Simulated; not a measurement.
# Cost against accuracy in the optics of BeI2 (model structure)

Aim: to see which settings the spectrum of BeI2 (model structure) depends on, and what each costs. The structure is a model built here, which may or may not match a known phase.

Main program and level: unnamed code; DFT, PBE, plane-wave PAW, default files, scalar-relativistic, independent-particle optical response without local fields.

## (1) The starting structure

The cell holds 3 atoms: 2 I and 1 Be. Cell: a = 3.740 Å, b = 3.740 Å, c = 30.015 Å, α = 90.0°, β = 90.0°, γ = 120.0°. All Mg replaced by Be in a single layer of MgI2. Vacuum lies along c. The height across the vacuum is the one that the program set for its solve, not the one typed.

## (2) Relaxation

Spectra hang on bond lengths, so the cell is first brought to its minimum.

This step: DFT, PBE, plane-wave PAW, default files, scalar-relativistic, relaxation.

File input.yaml:

```yaml
crystal:
  lattice:
    - [3.73983294, 0.0, 0.0]
    - [-1.86991647, 3.23879033, 0.0]
    - [0.0, 0.0, 19.44]
  atoms:
    - { symbol: I, position: [0.0, 0.0, 0.57992526] }
    - { symbol: I, position: [0.66666667, 0.33333333, 0.42007474] }
    - { symbol: Be, position: [0.33333333, 0.66666667, 0.5] }
  periodic: [true, true, false]
kpoints:
  mp_grid: { grid: [8, 8, 1] }
scf:
  occupations: { method: fermi_dirac, width: 0.05 }
hamiltonian:
  xc: pbe
  pseudopotentials: { kind: paw }
output:
  forces: true
  stress: true
relax:
  f_tol: 0.02
  max_steps: 50
  cell: {}
```

On the command line:

```console
> dft run input.yaml --threads 4 --pin off --max-ram 8192MiB --backend cpu --events-out ev --progress --plain --runs-dir out
```

Numbers of over 12 decimals in the logs are rounded to 6 here.

The log of the run:

```text
[...]
F+E_penalty+E_count = -15119.45807154 eV   max|allowed force component| = 1.316e-3 eV/Å   (the final SCF, on the basis selected at the relaxed cell)
  cell:  # Å, volume = 384.9271 Å³
    - [3.848175, 0.0, 0]
    - [-1.924088, 3.332617, 0]
    - [0, 0, 30.0149882176]
  atoms:
    - { symbol: I, position: [0, 0, 0.374257] }
    - { symbol: I, position: [0.666667, 0.333333, 0.273420] }
    - { symbol: Be, position: [0.333333, 0.666667, 0.323838] }
[key lines of the parts left out:]
SCF converged after 8 iterations
Free energy (F): -15119.458072 eV
Fermi energy:    -4.552284 eV
P = ½ c Tr σ = 0.0213 N/m
```

Run time: 10 s. Hardware: 4 threads of Arm Neoverse V2, shared host; peak memory 0.64 GiB.

With the open boundary the program solves in a cell lengthened to 30.0 Å along the normal; volumes below are of that cell.

Step by step:

| step | energy less that of the first step (eV) | largest force component (eV/Å) | volume (Å³) |
| --- | --- | --- | --- |
| 1 | 0.0000 | 0.1822 | 363.56 |
| 2 | 0.1543 | 1.4041 | 386.51 |
| 3 | -0.0367 | 0.1383 | 374.35 |
| 4 | -0.0480 | 0.0390 | 380.99 |
| 5 | -0.0497 | 0.0013 | 384.93 |
| 6* | -0.0502 | 0.0013 | 384.93 |

Relaxation steps marked * repeat the geometry before them on a plane-wave basis chosen anew for their cell, so energy and pressure can jump there. Relaxation step 2 was tried and not accepted.

Forces are held to the 12 operations that the run works with; a distortion that breaks them can't arise in this run.

| cell as run | before | after | change |
| --- | --- | --- | --- |
| a (Å) | 3.740 | 3.848 | +2.9 % |
| b (Å) | 3.740 | 3.848 | +2.9 % |

The atoms that moved most (Å, along periodic axes as changes of fractional coordinates times the final cell, across vacuum about the mean position):

| atom | dx | dy | dz | length |
| --- | --- | --- | --- | --- |
| I1 | 0.000 | 0.000 | -0.040 | 0.040 |
| I2 | 0.000 | 0.000 | 0.040 | 0.040 |

Final coordinates:

```xyz
3
Lattice="3.8482 0.0000 0.0000 -1.9241 3.3326 0.0000 0.0000 0.0000 30.0150" Properties=species:S:1:pos:R:3
I     0.0000    0.0000   11.2333
I     1.9241    1.1109    8.2067
Be    0.0000    2.2217    9.7200
```

The relaxation ends with a largest force component of 0.0013 eV/Å.

## (3) Spectrum

The spectrum is a sum over vertical transitions between filled and empty bands at the fixed density, so many empty bands are needed.

This step: DFT, PBE, plane-wave PAW, default files, scalar-relativistic, independent-particle optical response without local fields.

File input.yaml:

```yaml
crystal:
  lattice:
    - [3.8481750581, 0.0, 0.0]
    - [-1.924087529, 3.3326173585, 0.0]
    - [0.0, 0.0, 18.03]
  atoms:
    - { symbol: I, position: [0.0, 0.0, 0.5839331764] }
    - { symbol: I, position: [0.6666666667, 0.3333333333, 0.4160668236] }
    - { symbol: Be, position: [0.3333333333, 0.6666666667, 0.5] }
kpoints:
  mp_grid: { grid: [8, 8, 1] }
scf:
  occupations: { method: fixed }
hamiltonian:
  xc: pbe
  pseudopotentials: { kind: paw }
output:
  optics:
    e_range: [0, 20]
    de: 0.05
    sigma: 0.1
    nscf_kmesh: { grid: [15, 15, 1] }
    bands: { spectra_wanted_up_to: 20 }
```

The log of the run:

```text
[...]
Crystal: 3 atoms, lattice volume = 231.226 Å³
Basis set: ecut = 420 eV, 4501 PW (Γ)
Bands: 22, of which v1, the nominal top of the filled ones, is band 18 counted from 1 (17 counted from 0)
[...]
k-points: 10 of 64
[...]
SCF 1 converged in 9 iterations: F = -15119.458165 eV  dr2 = 5.43e-13
[...]
SCF converged after 9 iterations
Free energy (F): -15119.458165 eV
[...]
Fermi energy:    -1.369147 eV
[...]
(head of the table of spectra)
# eps_inf(xx yy zz) = 3.108908 3.108908 2.629251
# eps_inf_bands = all
# eps_inf_summed_bands(xx yy zz) = 3.094268 3.094268 2.614379
# eps_inf_completed(xx yy zz) = 3.108908 3.108908 2.629251
# k_sum = mesh_cells
# eps2_relative_error = 0.0005
# eps_inf_relative_error = 0.0039
# f_sum_n_eff(xx yy zz) = 25.991918 25.991918 25.877571 of n_electrons = 36.000000
# f_sum_n_eff_momentum_only(xx yy zz) = 15.307322 15.307322 15.200317
# n_bands = 91
# n_bands_set_by = photon_energy
# valid_up_to_ev = 25.896260
# evaluated_top_ev = 73.250000
# all_electron_strengths = true
# band_completion = completed
# lanczos_steps = 5
# wanted_up_to_ev = 20.000000
# change_inside_cells = 0.0004 (estimated)
```

The job ended after 33 s (4 threads; peak memory 1.4 GiB; 2.1 min of CPU time).

This step gave:

- static polarisability along x: 3.026 Å
- onset (0.5 % absorbance, or the direct gap if higher): 3.151 eV
- strongest absorbance peak: 5.235 eV
- peak absorbance: 25.80 %
- least direct gap on the mesh: 2.997 eV
- bands summed: 91
- spectra valid up to: 25.90 eV
- program's estimate of the k-sum error in Im epsilon: 0.05 %
- electrons in the f-sum: 25.99

The absorbance of the free sheet, E ∥ x or y has structure finer than the step of the table below, so its rows give means over 0.5 eV, whole bins alone (the curve runs from 0 to 20 eV). Peaks (eV: height): 4.80: 24.6, 5.25: 25.7, 6.55: 21.0, 9.00: 13.2, 10.50: 9.41.

Absorbance of the free sheet, E ∥ x or y against photon energy; means over each step:

photon energy (eV), absorbance of the free sheet, E ∥ x or y (%) and a bar:
```
      2.5        0.0 
      3.0        0.2 
      3.5        1.5 ##
      4.0        3.3 #####
      4.5       14.6 ####################
      5.0       21.8 ##############################
      5.5       20.7 ############################
      6.0       17.3 ########################
      6.5       18.9 ##########################
      7.0       12.1 #################
      7.5       10.2 ##############
      8.0        7.8 ###########
      8.5        8.9 ############
      9.0       11.2 ###############
      9.5        7.6 ##########
     10.0        6.6 #########
     10.5        8.4 ############
     11.0        7.3 ##########
     11.5        5.8 ########
     12.0        5.2 #######
     12.5        5.3 #######
     13.0        4.0 ######
     13.5        3.6 #####
     14.0        3.4 #####
     14.5        3.2 ####
     15.0        2.9 ####
     15.5        2.8 ####
     16.0        2.5 ###
     16.5        2.4 ###
     17.0        2.5 ###
     17.5        2.2 ###
     18.0        2.1 ###
     18.5        1.6 ##
     19.0        1.5 ##
     19.5        1.6 ##
```

## (4) Sum at the mesh points, 14×14×1

How good is the plain sum over mesh points?

Changes to input.yaml since step 3:

```diff
@@ -21,3 +21,4 @@
     sigma: 0.1
-    nscf_kmesh: { grid: [15, 15, 1] }
+    nscf_kmesh: { grid: [14, 14, 1] }
+    kdotp_interpolation: "off"
     bands: { spectra_wanted_up_to: 20 }
```

The log of the run:

```text
[...]
Crystal: 3 atoms, lattice volume = 231.226 Å³
Basis set: ecut = 420 eV, 4501 PW (Γ)
Bands: 22, of which v1, the nominal top of the filled ones, is band 18 counted from 1 (17 counted from 0)
[...]
k-points: 10 of 64
[...]
SCF 1 converged in 9 iterations: F = -15119.458165 eV  dr2 = 5.43e-13
[...]
SCF converged after 9 iterations
Free energy (F): -15119.458165 eV
[...]
Fermi energy:    -1.369147 eV
[...]
(head of the table of spectra)
# eps_inf(xx yy zz) = 3.109075 3.109075 2.629178
# eps_inf_bands = all
# eps_inf_summed_bands(xx yy zz) = 3.094439 3.094439 2.614338
# eps_inf_completed(xx yy zz) = 3.109075 3.109075 2.629178
# k_sum = mesh_points (output.optics.kdotp_interpolation: off)
# eps_inf_relative_error = 0.0016
# f_sum_n_eff(xx yy zz) = 25.989595 25.989595 25.876153 of n_electrons = 36.000000
# f_sum_n_eff_momentum_only(xx yy zz) = 15.310792 15.310792 15.200594
# n_bands = 91
# n_bands_set_by = photon_energy
# valid_up_to_ev = 26.004728
# evaluated_top_ev = 73.200000
# all_electron_strengths = true
# band_completion = completed
# lanczos_steps = 5
# wanted_up_to_ev = 20.000000
```

Run time: 13 s. Hardware: 4 threads; peak memory 0.72 GiB.

Numbers from this step:

* least direct gap on the mesh: 2.987 eV
* spectra valid up to: 26.00 eV

The sum runs over mesh points 0.13 Å⁻¹ apart with no interpolation, so peaks are partly noise of the mesh and static values carry its error.

The absorbance of the free sheet has structure finer than the step of the table below, so its rows give means over 0.5 eV, whole bins alone (the curve runs from 0 to 20 eV). Peaks (eV: height): base run 4.80: 24.6, 5.25: 25.7, 6.55: 21.0, 9.00: 13.2, 10.50: 9.41; sum at the mesh points, 14×14×1 4.90: 29.9, 5.60: 29.0, 6.55: 21.4, 7.75: 11.3, 9.00: 15.0, 10.45: 10.6.

The runs together. Absorbance of the free sheet against photon energy; means over each step:

| photon energy (eV) | base run (%) | sum at the mesh points, 14×14×1 (%) |
| --- | --- | --- |
| 2.5 | 0 | 0 |
| 3.0 | 0.225 | 0.237 |
| 3.5 | 1.52 | 1.51 |
| 4.0 | 3.31 | 3.53 |
| 4.5 | 14.6 | 13.3 |
| 5.0 | 21.8 | 23.6 |
| 5.5 | 20.7 | 20.6 |
| 6.0 | 17.3 | 15.6 |
| 6.5 | 18.9 | 18.7 |
| 7.0 | 12.1 | 12.7 |
| 7.5 | 10.2 | 9.73 |
| 8.0 | 7.81 | 7.77 |
| 8.5 | 8.88 | 8.99 |
| 9.0 | 11.2 | 11.4 |
| 9.5 | 7.55 | 7.56 |
| 10.0 | 6.60 | 6.40 |
| 10.5 | 8.36 | 8.26 |
| 11.0 | 7.32 | 7.59 |
| 11.5 | 5.76 | 5.41 |
| 12.0 | 5.23 | 5.45 |
| 12.5 | 5.33 | 5.09 |
| 13.0 | 4.02 | 4.29 |
| 13.5 | 3.65 | 3.72 |
| 14.0 | 3.38 | 3.35 |
| 14.5 | 3.24 | 3.10 |
| 15.0 | 2.95 | 2.95 |
| 15.5 | 2.83 | 2.86 |
| 16.0 | 2.53 | 2.66 |
| 16.5 | 2.39 | 2.20 |
| 17.0 | 2.48 | 2.56 |
| 17.5 | 2.25 | 2.28 |
| 18.0 | 2.07 | 2.06 |
| 18.5 | 1.62 | 1.69 |
| 19.0 | 1.49 | 1.45 |
| 19.5 | 1.55 | 1.55 |

The static polarisability stays at 3.03 Å and the least direct gap goes from 3.00 to 2.99 eV, in 39 % of the base run's time.

## (5) Uniaxial strain, x +4.0 %

Deforming the cell changes overlaps and with them gaps and oscillator strengths.

input.yaml, the sections that differ from step 4:

```yaml
crystal:
  lattice:
    - [4.0021020604, 0.0, 0.0]
    - [-2.0010510302, 3.3326173585, 0.0]
    - [0.0, 0.0, 18.03]
  atoms:
    - { symbol: I, position: [0.0, 0.0, 0.5839331764] }
    - { symbol: I, position: [0.6666666667, 0.3333333333, 0.4160668236] }
    - { symbol: Be, position: [0.3333333333, 0.6666666667, 0.5] }
output:
  optics:
    e_range: [0, 20]
    de: 0.05
    sigma: 0.1
    nscf_kmesh: { grid: [14, 14, 1] }
    bands: { spectra_wanted_up_to: 20 }
# kpoints, scf, hamiltonian: as in step 4
```

The log of the run:

```text
[...]
Crystal: 3 atoms, lattice volume = 240.475 Å³
Basis set: ecut = 420 eV, 4725 PW (Γ)
Bands: 22, of which v1, the nominal top of the filled ones, is band 18 counted from 1 (17 counted from 0)
[...]
k-points: 21 of 64
[...]
SCF 1 converged in 9 iterations: F = -15119.430094 eV  dr2 = 9.24e-13
[...]
SCF converged after 9 iterations
Free energy (F): -15119.430094 eV
[...]
Fermi energy:    -1.649083 eV
[...]
(head of the table of spectra)
# eps_inf(xx yy zz) = 3.065174 3.041019 2.583459
# eps_inf_bands = all
# eps_inf_summed_bands(xx yy zz) = 3.050836 3.026805 2.569015
# eps_inf_completed(xx yy zz) = 3.065174 3.041019 2.583459
# k_sum = mesh_cells
# eps2_relative_error = 0.0017
# eps_inf_relative_error = 0.0041
# f_sum_n_eff(xx yy zz) = 25.896410 25.948854 25.813870 of n_electrons = 36.000000
# f_sum_n_eff_momentum_only(xx yy zz) = 15.322190 15.315138 15.192564
# n_bands = 93
# n_bands_set_by = photon_energy
# valid_up_to_ev = 26.047256
# evaluated_top_ev = 73.200000
# all_electron_strengths = true
# band_completion = completed
# lanczos_steps = 4
# wanted_up_to_ev = 20.000000
# change_inside_cells = 0.0004 (estimated)
```

Elapsed: 60 s, on 4 threads; peak memory 1.6 GiB.

Numbers from this step:

| Property | Result |
| --- | --- |
| static polarisability along x | 2.963 Å |
| onset (0.5 % absorbance, or the direct gap if higher) | 3.167 eV |
| strongest absorbance peak | 5.189 eV |
| peak absorbance | 26.53 % |
| least direct gap on the mesh | 2.955 eV |
| bands summed | 93 |
| spectra valid up to | 26.05 eV |
| program's estimate of the k-sum error in Im epsilon | 0.17 % |
| electrons in the f-sum | 25.90 |

The atoms keep their fractional positions in the strained cell; they aren't relaxed.

The static polarisability goes from 3.03 to 2.96 Å, the least direct gap goes from 3.00 to 2.96 eV, the onset goes from 3.15 to 3.17 eV and the strongest peak goes from 5.23 to 5.19 eV, at 1.8 times the base run's time.

## (6) A changed input

In this try the input is made faulty on purpose, to show what that does.

File input.yaml:

```yaml
crystal:
  lattice:
    - [3.8481750581, 0.0, 0.0]
    - [-1.924087529, 3.3326173585, 0.0]
    - [0.0, 0.0, 18.03]
  atoms:
    - { symbol: I, position: [0.0, 0.0, 0.5839331764], spin: 2.0 }
    - { symbol: I, position: [0.6666666667, 0.3333333333, 0.4160668236] }
    - { symbol: Be, position: [0.3333333333, 0.6666666667, 0.5] }
kpoints:
  mp_grid: { grid: [8, 8, 1] }
scf:
  occupations: { method: fixed }
  max_iter: 75
hamiltonian:
  xc: pbe
  pseudopotentials: { kind: paw }
output:
  optics:
    e_range: [0, 20]
    de: 0.05
    sigma: 0.1
    nscf_kmesh: { grid: [15, 15, 1] }
    bands: { spectra_wanted_up_to: 20 }
```

The log of the run:

```text
Error: inconsistent input (magnetization.spin_polarized): false but per-atom `spin:`, `per_species`, `initial_magnetization`, `magnetic_field`, or `spin_locking` is set
```

Elapsed: 0.02 s, on 4 threads; peak memory 0.031 GiB.

The run ended with an error.

The program's message: “Error: inconsistent input (magnetization.spin_polarized): false but per-atom `spin:`, `per_species`, `initial_magnetization`, `magnetic_field`, or `spin_locking` is set”

The change that led to it: crystal.atoms[0].spin = 2.0.

The base run's input doesn't have this fault.

## (7) Biaxial strain, x +4.0 %, y +4.0 %

input.yaml, the sections that differ from step 6:

```yaml
crystal:
  lattice:
    - [4.0021020604, 0.0, 0.0]
    - [-2.0010510302, 3.4659220528, 0.0]
    - [0.0, 0.0, 18.03]
  atoms:
    - { symbol: I, position: [0.0, 0.0, 0.5839331764] }
    - { symbol: I, position: [0.6666666667, 0.3333333333, 0.4160668236] }
    - { symbol: Be, position: [0.3333333333, 0.6666666667, 0.5] }
scf:
  occupations: { method: fixed }
# kpoints, hamiltonian, output: as in step 6
```

The log of the run:

```text
[...]
Crystal: 3 atoms, lattice volume = 250.094 Å³
Basis set: ecut = 420 eV, 4921 PW (Γ)
Bands: 22, of which v1, the nominal top of the filled ones, is band 18 counted from 1 (17 counted from 0)
[...]
k-points: 10 of 64
[...]
SCF 1 converged in 8 iterations: F = -15119.380799 eV  dr2 = 6.16e-12
[...]
SCF converged after 8 iterations
Free energy (F): -15119.380799 eV
[...]
Fermi energy:    -2.002141 eV
[...]
(head of the table of spectra)
# eps_inf(xx yy zz) = 3.003067 3.003067 2.541446
# eps_inf_bands = all
# eps_inf_summed_bands(xx yy zz) = 2.989143 2.989143 2.527406
# eps_inf_completed(xx yy zz) = 3.003067 3.003067 2.541446
# k_sum = mesh_cells
# eps2_relative_error = 0.0014
# eps_inf_relative_error = 0.0041
# f_sum_n_eff(xx yy zz) = 25.827735 25.827735 25.729813 of n_electrons = 36.000000
# f_sum_n_eff_momentum_only(xx yy zz) = 15.328915 15.328915 15.181837
# n_bands = 95
# n_bands_set_by = photon_energy
# valid_up_to_ev = 26.063307
# evaluated_top_ev = 72.700000
# all_electron_strengths = true
# band_completion = completed
# lanczos_steps = 4
# wanted_up_to_ev = 20.000000
# change_inside_cells = 0.0003 (estimated)
```

It took 31 s on 4 threads; peak memory 1.5 GiB.

Numbers from this step:

| Property | Result |
| --- | --- |
| static polarisability along x | 2.874 Å |
| onset (0.5 % absorbance, or the direct gap if higher) | 3.154 eV |
| strongest absorbance peak | 5.143 eV |
| peak absorbance | 26.06 % |
| least direct gap on the mesh | 2.952 eV |
| bands summed | 95 |
| spectra valid up to | 26.06 eV |
| program's estimate of the k-sum error in Im epsilon | 0.14 % |
| electrons in the f-sum | 25.83 |

The atoms keep their fractional positions in the strained cell; they aren't relaxed.

[end of part 1 of 2]

[Logs are printed without paths, hosts, clocks, repeated set-up lines and the standing remarks that a program may print on its own settings, such as how far it seeks lower states.]

[Hosts, paths, dates, database ids (printed as entryN), source tags and the programs' standing remarks are cut or masked in the printed files.]
